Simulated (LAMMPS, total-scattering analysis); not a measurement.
# Volume, density and mixing energy of molten (Rb₀.₂₅,K₀.₇₅)(I₀.₆₄,Br₀.₃₆) at 1200 K from three neighbouring melts

The density of a mixed halide melt fixes how much salt a vessel holds, and its mixing energy shows whether unlike cations favour each other as neighbours. Simulating every composition is costly, so it is useful to know whether three melts of a series can supply a fourth. The first attempt below contains an error in the mixing energy, which a check exposes and which is then corrected.

## From ion pairs to a parabola

Let a fraction y of the cations be K and the rest Rb, with the anion mixture fixed. Half of all atoms are cations, so the atom fraction of K is x = y/2 and that of Rb is ½ − x. All atom fractions are therefore linear in x, which runs from 0 to ½.

In ideal mixing each component keeps a constant partial volume, v_K or v_Rb an atom:

V = y v_K + (1 − y) v_Rb

This is linear in y, and so in x. The same holds for an ideal energy.

A regular solution adds an interaction between cations placed at random. Let each cation have z cation neighbours, with pair energies e_KK, e_RR and e_KR that don't depend on composition. Summed over pairs, the energy a cation is

(z/2)[y² e_KK + (1 − y)² e_RR + 2y(1 − y) e_KR]

With y² = y − y(1 − y) and (1 − y)² = (1 − y) − y(1 − y), this becomes

(z/2)[y e_KK + (1 − y) e_RR + y(1 − y)(2e_KR − e_KK − e_RR)]

The cation–anion terms are linear in y, because the anion mixture is fixed. An atom's share of the last term is W y(1 − y), with W = (z/4)(2e_KR − e_KK − e_RR). Putting y = 2x gives 2Wx − 4Wx², so that

U = a + bx + Ωx(1 − x), with Ω = 4W

The second derivative is −2Ω. For the volume, a parabola is an empirical extension of the same form.

Three points fix any parabola F = a′ + b′x + cx². The slope between points i and j is

(Fᵢ − Fⱼ)/(xᵢ − xⱼ) = b′ + c(xᵢ + xⱼ)

Subtracting the slope for points 2 and 1 from that for 3 and 2 leaves c(x₃ − x₁), hence

c = [(F₃ − F₂)/(x₃ − x₂) − (F₂ − F₁)/(x₂ − x₁)]/(x₃ − x₁)

This second divided difference is half the second derivative, so c_U = −Ω. With F_lin the straight line through points 1 and 3,

F = F_lin + c(x − x₁)(x − x₃)

because the added term vanishes at both points and has the right curvature.

| quantity | symbol | value | unit | origin |
| --- | --- | --- | --- | --- |
| atom fraction of K in K(I₀.₆₄,Br₀.₃₆) | x_1 | 0.5 | – | from the composition of the cell |
| volume an atom of member 1 | V_1 | 63.86 | Å³ | computed [1] |
| mean potential energy an atom of member 1 | U_1 | −3.0925 | eV | computed [1] |
| atom fraction of K in (Rb₀.₇₅,K₀.₂₅)(I₀.₆₄,Br₀.₃₆) | x_2 | 0.125 | – | from the composition of the cell |
| volume an atom of member 2 | V_2 | 67.34 | Å³ | computed [1] |
| mean potential energy an atom of member 2 | U_2 | −3.0220 | eV | computed [1] |
| atom fraction of K in Rb(I₀.₆₄,Br₀.₃₆) | x_3 | 0 | – | from the composition of the cell |
| volume an atom of member 3 | V_3 | 70.92 | Å³ | computed [1] |
| mean potential energy an atom of member 3 | U_3 | −2.9884 | eV | computed [1] |
| atom fraction of K in the fourth member | x | 0.375 | – | from the composition of the cell |
| mean atomic mass of the fourth member | M̄ | 80.34 | u | tabulated atomic masses |

[1] Computed: LAMMPS, classical molecular dynamics, Lennard-Jones and Coulomb ion parameters for SPC/E (Joung and Cheatham, J. Phys. Chem. B 112, 9020 (2008)), full charges.

## Volume and density

The straight line gives

V_lin = V₁ + (V₃ − V₁)(x − x₁)/(x₃ − x₁)

V_lin = 63.86 + 7.060 × (−0.1250)/(−0.5000) = 65.62 Å³

The curvature is

c_V = [(70.92 − 67.34)/(0 − 0.1250) − (67.34 − 63.86)/(0.1250 − 0.5000)]/(0 − 0.5000) = 38.7 Å³

and the parabola gives

V_par = 65.62 + 38.7 × (−0.1250) × 0.3750 = 63.81 Å³

Density is mean mass over volume, a ratio of two composition-dependent quantities, and so isn't itself additive. With 1 u/Å³ = 1.66054 g/cm³,

ρ = M̄/V_par = 80.34 × 1.66054/63.81 = 2.091 g/cm³

## Energy, first attempt

The straight line gives

U_lin = −3.0925 + 0.1041 × (−0.1250)/(−0.5000) = −3.0665 eV

and the curvature is

c_U = [(−2.9884 + 3.0220)/(0 − 0.1250) − (−3.0220 + 3.0925)/(0.1250 − 0.5000)]/(0 − 0.5000) = 0.162 eV

Thus Ω = −0.162 eV. Taking the regular-solution term as the energy over the straight line,

ΔU = Ωx(1 − x) = −1000 × 0.162 × 0.3750 × (1 − 0.3750) = −38.0 meV/atom

## The check and the correction

The energy over the line must vanish at both outer members, since the line passes through them. The expression just used vanishes at x = 0, but at x = ½ it gives about −40 meV.

The fault is the baseline. Ωx(1 − x) is measured from a + bx, which meets the curve at x = 0 and x = 1. The latter would be potassium without anions, which isn't a member of this series. The line used for U_lin ends at x = ½, and the excess over it is

ΔU = c_U(x − x₁)(x − x₃)

ΔU = 1000 × 0.162 × (−0.1250) × 0.3750 = −7.59 meV/atom

This replaces the −38.0 meV/atom of the first attempt. The curvature, and with it Ω, is unaffected by the correction.

## What the other melts say

One further melt of the series was not used in the estimate:

Members: the other members of the series, which the estimate doesn't use (computed: LAMMPS, classical molecular dynamics, Lennard-Jones and Coulomb ion parameters for SPC/E (Joung and Cheatham, J. Phys. Chem. B 112, 9020 (2008)), full charges):

| x | V (Å³ an atom) | U (eV an atom) |
| --- | --- | --- |
| 0.2500 | 67.98 | −3.039 |

The reference for the fourth melt is a simulation with the same classical potential. The comparison therefore tests the interpolation, not the potential's account of the real salt.

| quantity | estimate | reference | unit | estimate less reference |
| --- | --- | --- | --- | --- |
| volume, straight line | 65.62 | 66.62 (a) | Å³ | −1.0 (−1.5 %) |
| volume, parabola | 63.81 | 66.62 (a) | Å³ | −2.8 (−4.2 %) |
| density | 2.091 | 2.003 (a) | g/cm³ | +0.088 (+4.4 %) |
| energy over the straight line | −7.59 | 2.60 (a) | meV/atom | −10.2 |

(a) Full calculation, as in [1].

The straight line is 1.5 % low in volume and the parabola 4.2 % low. The density error is the volume error again, with its sign reversed.

Member 2 explains why the parabola does worse. Its x = 0.125 and the target's x = 0.375 lie symmetrically about the middle of the interval, so the parabola copies member 2's departure from the line onto the target. That departure is −1.81 Å³, the difference between V_par and V_lin. It makes up nearly two thirds of the parabola's miss; the rest is the straight line's own miss of 1.0 Å³.

Member 2 also stands apart from its neighbours. The melt at x = 0.25 has a larger volume, although it contains more of the smaller cation, and it lies slightly above the line, as the target does. An unrepresentative density in the single small sample of member 2 is the likeliest cause, though this is argued and not shown. The volume of a few hundred ions fluctuates by roughly 1–2 % at this temperature, and a short run averages that only partly.

The energy points the same way. The internal pressure of a molten halide is roughly 1 GPa, or some 6 meV per Å³, so a sample whose volume an atom is too small by 1.8 Å³ would lie too low in energy by about 10 meV an atom. That is enough to account for the whole predicted sag.

The interaction is therefore not resolved. The three chosen melts give Ω = −0.162 eV, or W of about −0.04 eV an atom, but the target lies 2.60 meV above the line, which implies the opposite sign. An error in U₂ enters Ω multiplied by about twenty, so the few meV of noise in each run shift Ω by nearly 0.1 eV. The data support a weak interaction, with W at most a few hundredths of an eV in size, and don't establish whether mixing releases or absorbs heat.

## Range of validity

The formulas hold for a single liquid phase at one temperature and pressure, with the anion mixture fixed and x between 0 and ½. They also need nearly random cation mixing, which requires an interaction small against the thermal energy, about 0.1 eV at 1200 K. With stronger interactions or on cooling, short-range order calls for a quasi-chemical model; below the liquidus, crystals form and phase equilibrium takes over. If the cations differ more in size, Ω itself varies with composition and a cubic term is needed. Where the departures from the line are no larger than the sampling noise, as here, a straight line fitted to all members is safer than a parabola through three.

Wall times in the study that this comes from, which may hold more runs than are used here (LAMMPS, 600 atoms), all on 1 thread of Arm Neoverse V2, shared host:

| run | formula | wall time |
| --- | --- | --- |
| dynamics of 15146 steps in all | K25I16Br9 | 21 s |
| dynamics of 15145 steps in all | K75Rb25I64Br36 | 22 s |
| dynamics of 15172 steps in all | K25Rb25I32Br18 | 21 s |
| dynamics of 15142 steps in all | K25Rb75I64Br36 | 21 s |
| dynamics of 15174 steps in all | Rb25I16Br9 | 23 s |
